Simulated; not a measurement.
In doubt: masses and optical values from hybrid runs of this build are listed as unsure (in some of the runs), which bears on the screening that GW takes from such a start.

NbInO4 (P2/c), computed twice by G0W0.

```cif
data_structure
_symmetry_space_group_name_H-M 'P 1'
_symmetry_Int_Tables_number 1
_cell_length_a 4.8355
_cell_length_b 5.7709
_cell_length_c 5.1440
_cell_angle_alpha 90.000
_cell_angle_beta 91.130
_cell_angle_gamma 90.000
_cell_volume 143.52
loop_
_atom_site_label
_atom_site_type_symbol
_atom_site_fract_x
_atom_site_fract_y
_atom_site_fract_z
_atom_site_occupancy
Nb1 Nb 0.00000 0.17790 0.25000 1
Nb2 Nb 0.00000 0.82210 0.75000 1
In3 In 0.50000 0.68250 0.25000 1
In4 In 0.50000 0.31750 0.75000 1
O5 O 0.26000 0.61800 0.90100 1
O6 O 0.74000 0.61800 0.59900 1
O7 O 0.74000 0.38200 0.09900 1
O8 O 0.26000 0.38200 0.40100 1
O9 O 0.21700 0.89800 0.43800 1
O10 O 0.78300 0.89800 0.06200 1
O11 O 0.78300 0.10200 0.56200 1
O12 O 0.21700 0.10200 0.93800 1
```

The cell and positions come from the Crystallography Open Database and are kept as given unless a step says otherwise. PAW set soft_2, made with PBE.

The first (start r2SCAN, 2×2×2 mesh, 306 empty bands, screening to 96 eV; 1 × NVIDIA GB200 (shared by 2 runs) with 24 threads of Arm Neoverse V2, shared host) gave, on its mesh: starting gap 3.91 eV, G0W0 gap 5.03 eV, RPA ε∞ (mean) 4.64, 3.2 s.

Q: The second changes start from r2SCAN to PBE0 and mesh from 2×2×2 to 4×2×4. What does it give?

It gave: starting gap 5.66 eV, G0W0 gap 5.54 eV, RPA ε∞ (mean) 3.79, 30 s. The G0W0 gap moves by +0.51 eV, +1.75 eV from the start and −1.24 eV from the correction.

Limits: not at the basis limit; no spin-orbit coupling; coarse k mesh.

[Paths, hosts, dates, memory and timing lines, banners, echoed tables and standing remarks are left out of the program output.]

[Logs are printed without paths, hosts, clocks, repeated set-up lines and the standing remarks that a program may print on its own settings, such as how far it seeks lower states.]

[Runs of the session that timed out or met a known fault of the program may be left out.]

[Cells called generated may have been cut or substituted from an entry of the Crystallography Open Database or the Materials Project.]

[Hosts, paths, dates, database ids (printed as entryN), source tags and the programs' standing remarks are cut or masked in the printed files.]
